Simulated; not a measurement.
# BeS: what the settings do to the optical spectrum, part 2 of 2

Aim: to see which settings the spectrum of BeS depends on, and what each costs. The cell comes from an older database entry, whose edges can differ from later determinations, mostly by under a per cent.

DFT, PBEsol, plane-wave PAW, default files, scalar-relativistic, independent-particle optical response without local fields.

So far. Step 6 (Scissors of 1.6 eV): ε∞ goes from 5.88 to 5.02, the least direct gap goes from 5.58 to 7.18 eV, the onset goes from 5.58 to 7.18 eV and the main peak goes from 6.86 to 8.46 eV, at about the same cost.

The database entry behind the starting cell differs from later determinations by our own check (0.1 to 0.3 % short, probably kX units), so it need not match the best structure at ambient conditions.

## 7. Scissors of 2 eV

input.yaml

```yaml
crystal:
  lattice:
    - [0.0, 2.425, 2.425]
    - [2.425, 0.0, 2.425]
    - [2.425, 2.425, 0.0]
  atoms:
    - { symbol: S, position: [0.75, 0.75, 0.75] }
    - { symbol: Be, position: [0.0, 0.0, 0.0] }
kpoints:
  mp_grid: { grid: [9, 9, 9] }
scf:
  occupations: { method: fixed }
hamiltonian:
  xc: pbesol
  pseudopotentials: { kind: paw }
output:
  optics:
    e_range: [0, 14]
    de: 0.05
    sigma: 0.1
    scissors: 2.0
    nscf_kmesh: { grid: [8, 8, 8] }
    bands: { spectra_wanted_up_to: 14 }
```

Started as:

```console
dft run input.yaml --threads 4 --pin off --max-ram 8192MiB --backend cpu --events-out ev --progress --plain --runs-dir out
```

Numbers of over 12 decimals in the logs are rounded to 6 here.

Log:

```text
[...]
Crystal: 2 atoms, lattice volume = 28.521 Å³
Basis set: ecut = 420 eV, 537 PW (Γ)
Bands: 8, of which v1, the nominal top of the filled ones, is band 4 counted from 1 (3 counted from 0)
[...]
k-points: 35 of 729 (time reversal used)
[...]
SCF 1 converged in 8 iterations: F = -977.443607 eV  dr2 = 2.39e-12
[...]
SCF converged after 8 iterations
Free energy (F): -977.443607 eV
[...]
Fermi energy:    5.301457 eV
[...]
(head of the table of spectra)
# eps_inf(xx yy zz) = 4.854359 4.854359 4.854359
# eps_inf_bands = all
# eps_inf_summed_bands(xx yy zz) = 4.836161 4.836161 4.836161
# eps_inf_completed(xx yy zz) = 4.854359 4.854359 4.854359
# k_sum = mesh_cells
# eps2_relative_error = 0.0019
# eps_inf_relative_error = 0.0045
# f_sum_n_eff(xx yy zz) = 6.721630 6.721630 6.721630 of n_electrons = 8.000000
# f_sum_n_eff_momentum_only(xx yy zz) = 8.690433 8.690433 8.690433
# n_bands = 13
# n_bands_set_by = photon_energy
# valid_up_to_ev = 18.040456
# evaluated_top_ev = 36.200000
# all_electron_strengths = true
# band_completion = completed
# lanczos_steps = 5
# wanted_up_to_ev = 14.000000
# change_inside_cells = 0.0001 (estimated)
```

Elapsed: 4.4 s, on 4 threads of Intel Xeon at 2.50GHz (Skylake/Cascade Lake), shared host; peak memory 0.42 GiB; 13 s of CPU time.

Read-outs, printed or worked out from the files:

| Quantity | Value |
| --- | --- |
| electronic dielectric constant ε∞, mean over x, y and z (by symmetry where fewer were run) | 4.854 |
| absorption onset, first axis (α over 10⁴ cm⁻¹, or the direct gap if that lies higher) | 7.583 eV |
| main peak of Im epsilon, first axis | 8.855 eV |
| least direct gap on the mesh | 7.583 eV |
| bands summed | 13 |
| spectra valid up to | 18.04 eV |
| electrons in the f-sum | 6.722 |

The runs together. Im ε against photon energy; read off at these points:

```
photon energy (eV)  base run  scissors of 2 eV
              5.00         0                 0
              5.50      1.19                 0
              6.00      11.8                 0
              6.50      18.8                 0
              6.85      26.8                 0
              7.00      20.6                 0
              7.50      15.1              1.19
              8.00      10.7              11.8
              8.50      8.07              18.8
              8.85      6.46              26.8
              9.00      5.83              20.6
              9.50      4.40              15.1
             10.00      3.34              10.7
             10.50      2.60              8.07
             11.00      2.41              5.83
             11.50      2.17              4.40
             12.00      1.80              3.34
             12.50      1.70              2.60
             13.00      1.47              2.41
             13.50      1.14              2.17
             14.00     0.965              1.80
```

ε∞ goes from 5.88 to 4.85, the least direct gap goes from 5.58 to 7.58 eV, the onset goes from 5.58 to 7.58 eV and the main peak goes from 6.86 to 8.86 eV, at about the same cost.

## 8. Runs side by side

Times are for 4 threads of Intel Xeon at 2.50GHz (Skylake/Cascade Lake), shared host. The series side by side:

```
no.                 run  electronic dielectric constant ε∞, mean over x, y and z (by symmetry where fewer were run)  absorption onset, first axis (α over 10⁴ cm⁻¹, or the direct gap if that lies higher) (eV)  main peak of Im epsilon, first axis (eV)   time  memory (GiB)
  1            spectrum                                                                                       5.876                                                                                       5.583                                     6.855  4.3 s          0.44
  2  scissors of 0.4 eV                                                                                       5.629                                                                                       5.983                                     7.255  4.7 s          0.44
  3  scissors of 0.8 eV                                                                                       5.407                                                                                       6.383                                     7.655  4.6 s          0.43
  4  scissors of 1.2 eV                                                                                       5.205                                                                                       6.783                                     8.055  3.9 s          0.43
  5  scissors of 1.6 eV                                                                                       5.022                                                                                       7.183                                     8.455  4.5 s          0.43
  6    scissors of 2 eV                                                                                       4.854                                                                                       7.583                                     8.855  4.4 s          0.42
```

## 9. Outcome

- electronic dielectric constant ε∞, mean over x, y and z (by symmetry where fewer were run) (independent particles): 5.88
- absorption onset, first axis (α over 10⁴ cm⁻¹, or the direct gap if that lies higher): 5.58 eV
- main peak of Im epsilon, first axis: 6.86 eV

ε∞ moves most in “scissors of 2 eV” (-17 %), “scissors of 1.6 eV” (-15 %) and “scissors of 1.2 eV” (-11 %). Lines 0.1 eV wide carry a tail of absorption under the direct gap, past the threshold already at 5.40 eV. Across the runs of step 8 the electronic dielectric constant ε∞, mean over x, y and z (by symmetry where fewer were run) runs from 4.85 (scissors of 2 eV) to 5.88 (spectrum). Excitons and phonon-assisted transitions are missing, and so are local fields; PBEsol gaps are as a rule too small, which pulls the onset down and ε∞ up. In the base run ε includes the program's bounded estimate of what the bands above those summed add.

[Logs are printed without paths, hosts, clocks, repeated set-up lines and the standing remarks that a program may print on its own settings, such as how far it seeks lower states.]

[Hosts, paths, dates, database ids (printed as entryN), source tags and the programs' standing remarks are cut or masked in the printed files.]
